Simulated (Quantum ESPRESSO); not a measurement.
# Band extrema and thermoelectric coefficients of GeS, part 4 of 5

How do electrons and holes move in GeS? Find the band edges, their curvature and the transport coefficients against doping.

Quantum ESPRESSO 7.5; DFT PBE, scalar-relativistic, plane waves, PseudoDojo norm-conserving pseudopotentials.

So far. Step 2 (A first look on a coarse mesh): The cell starts compressed (2.5 GPa), and the mesh shows a gap of 1.12 eV. Step 3 (Ground state): At this level the gap is 1.12 eV on the k-mesh of the self-consistent run, which can miss the band edges.

## (6) Locating the extrema

bands.in

```
&control
  verbosity = 'high'
   calculation = 'bands'
   prefix = 'x'
   outdir = './tmp'
   pseudo_dir = './pseudo'
/
&system
  nbnd = 54
   ibrav = 0
   nat = 8
   ntyp = 2
   ecutwfc = 78.0
   occupations = 'fixed'
/
&electrons
  diago_full_acc = .true.
  diago_thr_init = 1.0d-9
   conv_thr = 1.0d-12
   mixing_beta = 0.7
   electron_maxstep = 100
/
ATOMIC_SPECIES
 Ge     72.6300  Ge.upf
 S      32.0600  S.upf
CELL_PARAMETERS angstrom
    10.481000000    0.000000000    0.000000000
     0.000000000    3.646000000    0.000000000
     0.000000000    0.000000000    4.299000000
ATOMIC_POSITIONS crystal
 Ge     0.122100000   0.250000000   0.127700000
 Ge     0.377900000   0.750000000   0.627700000
 Ge     0.622100000   0.250000000   0.372300000
 Ge     0.877900000   0.750000000   0.872300000
 S      0.849500000   0.250000000   0.502300000
 S      0.650500000   0.750000000   0.002300000
 S      0.349500000   0.250000000   0.997700000
 S      0.150500000   0.750000000   0.497700000
K_POINTS crystal
 57
   0.000000000  0.338648892  0.000000000 1
   0.027777778  0.338648892  0.000000000 1
   0.000000000  0.348311880  0.000000000 1
   0.000000000  0.338648892  0.011393633 1
   0.019641855  0.345481656  0.000000000 1
   0.019641855  0.331816127  0.000000000 1
   0.019641855  0.338648892  0.008056515 1
   0.019641855  0.338648892 -0.008056515 1
      [... 49 more points cut here ...]
```

Command:

```sh
$ OMP_NUM_THREADS=1 mpirun -n 4 pw.x -nk 4 -in bands.in > bands.out
```

Output:

```text
[banner, memory and clock lines left out]
Program PWSCF v.7.5

     Atomic positions and unit cell read from directory:
     ./tmp/x.save/

     Message from routine setup:
     using ibrav=0 with symmetry is DISCOURAGED, use correct ibrav instead

     G-vector sticks info

     bravais-lattice index     =            0
     lattice parameter (alat)  =      19.8062  a.u.
     unit-cell volume          =    1108.6218 (a.u.)^3
     number of atoms/cell      =            8
     number of atomic types    =            2
     number of electrons       =        80.00
[...]
k = 0.0000 1.0013 0.0000 ( 12896 PWs)   bands (ev):

[...]
12.4562  12.4976  12.9174  13.8371  15.4256  16.2846

          k = 0.0000 0.9735 0.0278 ( 12887 PWs)   bands (ev):

[...]
12.4726  12.5710  12.9821  13.8642  15.3771  16.2094

     [... levels at further points cut ...]
          k = 0.0000-0.0196 0.7566 ( 12931 PWs)   bands (ev):

[...]
5.7800   5.9019   5.9172   6.2801   6.4733   7.4928   7.7450   8.1111
     9.7622   9.8976  10.2926  10.7747  10.9445  11.3776  11.8816  12.0903
    12.5547  12.9645  13.1115  14.6053  15.3384  15.8995

     XML data file, pseudopotentials, collected wavefunctions
```

Wall time 1.9 min (4 MPI ranks of Intel Xeon at 2.70GHz, shared host); peak memory 0.16 GiB.

## (7) Curvature at the band edges

The curvature is taken from levels at small steps around each extremum, in 13 directions and at two step lengths.

bands.in: that of step 6 with these lines changed.

```diff
@@ -39,11 +39,11 @@
 K_POINTS crystal
- 57
-   0.000000000  0.338648892  0.000000000 1
-   0.027777778  0.338648892  0.000000000 1
-   0.000000000  0.348311880  0.000000000 1
-   0.000000000  0.338648892  0.011393633 1
-   0.019641855  0.345481656  0.000000000 1
-   0.019641855  0.331816127  0.000000000 1
-   0.019641855  0.338648892  0.008056515 1
-   0.019641855  0.338648892 -0.008056515 1
-      [... 49 more points cut here ...]
+ 265
+   0.000000000  0.000000000  0.000000000 1
+   0.013344824  0.000000000  0.000000000 1
+   0.000000000  0.004642231  0.000000000 1
+   0.000000000  0.000000000  0.005473657 1
+   0.009436215  0.003282553  0.000000000 1
+   0.009436215 -0.003282553  0.000000000 1
+   0.009436215  0.000000000  0.003870460 1
+   0.009436215  0.000000000 -0.003870460 1
+      [... 257 more points cut here ...]
```

Output:

```text
[banner, memory and clock lines left out]
Program PWSCF v.7.5

     Atomic positions and unit cell read from directory:
     ./tmp/x.save/

     Message from routine setup:
     using ibrav=0 with symmetry is DISCOURAGED, use correct ibrav instead

     G-vector sticks info

     bravais-lattice index     =            0
     lattice parameter (alat)  =      19.8062  a.u.
     unit-cell volume          =    1108.6218 (a.u.)^3
     number of atoms/cell      =            8
     number of atomic types    =            2
     number of electrons       =        80.00
     number of Kohn-Sham states=           54
     kinetic-energy cutoff     =      78.0000  Ry
     charge density cutoff     =     312.0000  Ry
     Exchange-correlation= PBE
                           (   1   4   3   4   0   0   0)

     celldm(1)=  19.806220  celldm(2)=   0.000000  celldm(3)=   0.000000
     celldm(4)=   0.000000  celldm(5)=   0.000000  celldm(6)=   0.000000

     crystal axes: (cart. coord. in units of alat)
               a(1) = (   1.000000   0.000000   0.000000 )
               a(2) = (   0.000000   0.347868   0.000000 )
               a(3) = (   0.000000   0.000000   0.410171 )

     reciprocal axes: (cart. coord. in units 2 pi/alat)
               b(1) = (  1.000000  0.000000  0.000000 )
               b(2) = (  0.000000  2.874657  0.000000 )
               b(3) = (  0.000000  0.000000  2.438009 )

     PseudoPot. # 1 for Ge read from file:
     ./pseudo/Ge.upf
     Pseudo is Norm-conserving + core correction, Zval = 14.0
     Using radial grid of 1560 points,  6 beta functions with:
                l(1) =   0
                l(2) =   0
                l(3) =   1
                l(4) =   1
                l(5) =   2
                l(6) =   2

     PseudoPot. # 2 for S  read from file:
     ./pseudo/S.upf
     Pseudo is Norm-conserving + core correction, Zval =  6.0
     Using radial grid of 1148 points,  6 beta functions with:
                l(1) =   0
                l(2) =   0
                l(3) =   1
                l(4) =   1
                l(5) =   2
                l(6) =   2

     atomic species   valence    mass     pseudopotential
     Ge               14.00    72.63000     Ge( 1.00)
     S                 6.00    32.06000     S ( 1.00)

      8 Sym. Ops., with inversion, found ( 6 have fractional translation)

   Cartesian axes

     site n.     atom                  positions (alat units)
         1        Ge     tau(   1) = (   0.1221000   0.0869669   0.0523788  )
         2        Ge     tau(   2) = (   0.3779000   0.2609007   0.2574642  )
         3        Ge     tau(   3) = (   0.6221000   0.0869669   0.1527066  )
         4        Ge     tau(   4) = (   0.8779000   0.2609007   0.3577920  )
         5        S      tau(   5) = (   0.8495000   0.0869669   0.2060288  )
         6        S      tau(   6) = (   0.6505000   0.2609007   0.0009434  )
         7        S      tau(   7) = (   0.3495000   0.0869669   0.4092274  )
         8        S      tau(   8) = (   0.1505000   0.2609007   0.2041420  )

   Crystallographic axes

     site n.     atom                  positions (cryst. coord.)
         1        Ge     tau(   1) = (  0.1221000  0.2500000  0.1277000  )
         2        Ge     tau(   2) = (  0.3779000  0.7500000  0.6277000  )
         3        Ge     tau(   3) = (  0.6221000  0.2500000  0.3723000  )
         4        Ge     tau(   4) = (  0.8779000  0.7500000  0.8723000  )
         5        S      tau(   5) = (  0.8495000  0.2500000  0.5023000  )
         6        S      tau(   6) = (  0.6505000  0.7500000  0.0023000  )
         7        S      tau(   7) = (  0.3495000  0.2500000  0.9977000  )
         8        S      tau(   8) = (  0.1505000  0.7500000  0.4977000  )

     number of k points=   265
                       cart. coord. in units 2pi/alat
        k(    1) = (   0.0000000   0.0000000   0.0000000), wk =   0.0075472
        k(    2) = (   0.0133448   0.0000000   0.0000000), wk =   0.0075472
        k(    3) = (   0.0000000   0.0133448   0.0000000), wk =   0.0075472
        k(    4) = (   0.0000000   0.0000000   0.0133448), wk =   0.0075472
        k(    5) = (   0.0094362   0.0094362   0.0000000), wk =   0.0075472
        k(    6) = (   0.0094362  -0.0094362   0.0000000), wk =   0.0075472
        [...]

                       cryst. coord.
        k(    1) = (   0.0000000   0.0000000   0.0000000), wk =   0.0075472
        k(    2) = (   0.0133448   0.0000000   0.0000000), wk =   0.0075472
        k(    3) = (   0.0000000   0.0046422   0.0000000), wk =   0.0075472
        k(    4) = (   0.0000000   0.0000000   0.0054737), wk =   0.0075472
        k(    5) = (   0.0094362   0.0032826   0.0000000), wk =   0.0075472
        k(    6) = (   0.0094362  -0.0032826   0.0000000), wk =   0.0075472
        [...]

     Dense  grid:   103161 G-vectors     FFT dimensions: ( 120,  40,  48)

     Dynamical RAM for                 wfc:      10.63 MB

     Dynamical RAM for     wfc (w. buffer):      10.63 MB

     Dynamical RAM for           str. fact:       3.15 MB

     Dynamical RAM for           local pot:       0.00 MB

     Dynamical RAM for          nlocal pot:      28.34 MB

     Dynamical RAM for                qrad:       2.84 MB

     Dynamical RAM for          rho,v,vnew:      10.00 MB

     Dynamical RAM for           G-vectors:       6.69 MB

     Dynamical RAM for          h,s,v(r/c):       0.53 MB

     Dynamical RAM for          <psi|beta>:       0.12 MB

     Dynamical RAM for                 psi:      21.25 MB

     Dynamical RAM for                hpsi:      21.25 MB

     Dynamical RAM for      wfcinit/wfcrot:      21.32 MB

     The potential is recalculated from file :
     ./tmp/x.save/charge-density

     Starting wfcs are   52 randomized atomic wfcs +    2 random wfcs

     Band Structure Calculation
     Davidson diagonalization with overlap

     Computing kpt #:     1  of    67 on this pool

     Computing kpt #:     2  of    67 on this pool

     Computing kpt #:     3  of    67 on this pool

     Computing kpt #:     4  of    67 on this pool

     Computing kpt #:     5  of    67 on this pool

     Computing kpt #:     6  of    67 on this pool

     Computing kpt #:     7  of    67 on this pool

     Computing kpt #:     8  of    67 on this pool

     Computing kpt #:     9  of    67 on this pool

     Computing kpt #:    10  of    67 on this pool

     Computing kpt #:    11  of    67 on this pool

     Computing kpt #:    12  of    67 on this pool

     Computing kpt #:    13  of    67 on this pool

     Computing kpt #:    14  of    67 on this pool

     Computing kpt #:    15  of    67 on this pool

     Computing kpt #:    16  of    67 on this pool

[...]
Computing kpt #:    60  of    67 on this pool

     Computing kpt #:    61  of    67 on this pool

     Computing kpt #:    62  of    67 on this pool

     Computing kpt #:    63  of    67 on this pool

     Computing kpt #:    64  of    67 on this pool

     Computing kpt #:    65  of    67 on this pool

     Computing kpt #:    66  of    67 on this pool

     Computing kpt #:    67  of    67 on this pool

     ethr =  1.00E-09,  avg # of iterations = 43.1

     End of band structure calculation

          k = 0.0000 0.0000 0.0000 ( 12879 PWs)   bands (ev):

   -16.3414 -16.3386 -16.3343 -16.3325 -16.3300 -16.3286 -16.3282 -16.3271
   -16.2918 -16.2907 -16.2857 -16.2839 -16.2828 -16.2823 -16.2690 -16.2653
   -16.2636 -16.2633 -16.2586 -16.2583  -6.5127  -6.1286  -4.9042  -4.2554
     0.0717   0.6963   2.3165   2.9820   3.2286   4.0384   4.3029   4.5362
     4.6208   5.0030   5.9007   6.0469   6.4470   7.2612   7.2667   8.1094
     9.2306  10.6895  10.8989  11.1625  11.2697  11.5222  12.0640  12.8295
    13.5960  14.2436  14.3429  14.6514  14.9017  15.9018

          k = 0.0133 0.0000 0.0000 ( 12885 PWs)   bands (ev):

   -16.3414 -16.3386 -16.3343 -16.3325 -16.3300 -16.3286 -16.3282 -16.3271
   -16.2918 -16.2907 -16.2857 -16.2839 -16.2828 -16.2823 -16.2690 -16.2653
   -16.2636 -16.2633 -16.2586 -16.2583  -6.5126  -6.1288  -4.9038  -4.2557
     0.0719   0.6958   2.3173   2.9821   3.2283   4.0364   4.3049   4.5366
     4.6209   5.0027   5.9010   6.0466   6.4468   7.2538   7.2722   8.1091
     9.2332  10.6890  10.8981  11.1620  11.2707  11.5236  12.0642  12.8287
    13.5969  14.2433  14.3417  14.6511  14.9011  15.9012

          k = 0.0000 0.0133 0.0000 ( 12883 PWs)   bands (ev):

   -16.3414 -16.3386 -16.3343 -16.3325 -16.3300 -16.3286 -16.3282 -16.3271
   -16.2918 -16.2907 -16.2857 -16.2839 -16.2828 -16.2823 -16.2690 -16.2653
   -16.2636 -16.2633 -16.2586 -16.2583  -6.5126  -6.1284  -4.9041  -4.2554
     0.0715   0.6960   2.3166   2.9818   3.2278   4.0386   4.3030   4.5350
[...]
13.5948  14.2432  14.3430  14.6504  14.9016  15.9010

          k = 0.0000 0.0000 0.0133 ( 12885 PWs)   bands (ev):

[...]
4.6210   5.0032   5.9007   6.0474   6.4469   7.2618   7.2660   8.1093
     9.2306  10.6900  10.8990  11.1612  11.2698  11.5229  12.0632  12.8291
    13.5951  14.2429  14.3423  14.6506  14.9028  15.9006

     [... levels at further points cut ...]
          k = 0.0770-0.0770 0.6634 ( 12920 PWs)   bands (ev):

   -16.3398 -16.3375 -16.3351 -16.3334 -16.3305 -16.3294 -16.3284 -16.3275
   -16.2890 -16.2883 -16.2852 -16.2840 -16.2835 -16.2827 -16.2685 -16.2661
   -16.2632 -16.2623 -16.2597 -16.2594  -6.1399  -5.7900  -4.9585  -4.5035
    -0.6719   0.4090   0.8906   1.8704   3.1330   4.7494   4.9552   5.3437
     5.5881   5.7861   5.9034   6.2799   6.4834   7.2453   7.7856   8.0529
     9.7447   9.9995  10.4631  10.8585  11.1113  11.3543  12.0235  12.2641
    12.6588  12.9136  13.3241  14.4947  15.3004  15.7950

     XML data file, pseudopotentials, collected wavefunctions
```

It took 9.6 min on 4 MPI ranks; peak memory 0.16 GiB; 38 min of CPU time.

This step gave:

```yaml
gap: 1.118 eV
least_direct_gap_at_the_extrema: 1.121 eV
```

Principal masses from central differences at 0.008 and 0.03 1/Å; none where several bands meet, where no mass tensor could be fitted or where the gap at the point is too small for a parabola; 0.04 and 0.08 1/Å away from Γ, extrapolated to zero step, since the plane-wave count jumps with k; further search points (duplicates, points on the flank of a listed extremum, points without a mass tensor) are left out. Band extrema:

| band | point | k1 | k2 | k3 | valleys in the zone | degeneracy | E - E_VBM (eV) | direct gap there (eV) | m1 (m_e) | m2 (m_e) | m3 (m_e) | DOS mass of one valley (m_e) | conductivity mass (m_e) | non-parabolicity (1/eV) |
| --- | --- | --- | --- | --- | --- | --- | --- | --- | --- | --- | --- | --- | --- | --- |
| conduction | Γ | 0 | 0 | 0 | 1 | 1 | 1.118 | 1.121 | 0.0936 | 1.21 | 4.36 | 0.79 | 0.256 | 0.48 |
| conduction | (0,0.42,0.19) | 0 | 0.4202 | 0.1938 | 4 | 1 | 1.248 | 2.073 | 0.17 | 0.178 | 3.16 | 0.458 | 0.254 | - |
| valence | Γ | 0 | 0 | 0 | 1 | 1 | -0.0033 | 1.121 | 0.927 | 3.26 | 3.93 | 2.28 | 1.83 | - |
| valence | Γ-Z 0.61 | 0 | 0 | 0.3037 | 2 | 1 | 0 | 1.667 | 0.239 | 0.515 | 7.26 | 0.963 | 0.478 | - |

Cartesian directions of the cell. Directional masses, by row:

| band | point | branch from the edge | offset from the edge (eV) | m along 100 (m_e) | m along 010 (m_e) | m along 001 (m_e) | m along 110 (m_e) | m along 101 (m_e) | m along 011 (m_e) | m along 111 (m_e) |
| --- | --- | --- | --- | --- | --- | --- | --- | --- | --- | --- |
| conduction | Γ | 1 | 0 | 0.0936 | 1.21 | 4.32 | 0.174 | 0.183 | 1.89 | 0.256 |
| conduction | (0,0.42,0.19) | 1 | 0 | 0.171 | 0.48 | 0.259 | 0.252 | 0.206 | 0.183 | 0.178 |
| valence | Γ | 1 | 0 | 0.925 | 3.83 | 3.26 | 1.51 | 1.44 | 3.59 | 1.83 |
| valence | Γ-Z 0.61 | 1 | 0 | 0.514 | 7.09 | 0.238 | 0.958 | 0.327 | 0.463 | 0.479 |

The refined gap is 1.118 eV, 3 meV under the value on the ground-state mesh, which misses an extremum.

(Continued in part 5 of 5.)

[Launcher and loader lines and one remark on files are left out of these logs.]

[Logs are printed without paths, hosts, clocks, repeated set-up lines and the standing remarks that a program may print on its own settings, such as how far it seeks lower states.]

[Hosts, paths, dates, database ids (printed as entryN), source tags and the programs' standing remarks are cut or masked in the printed files.]
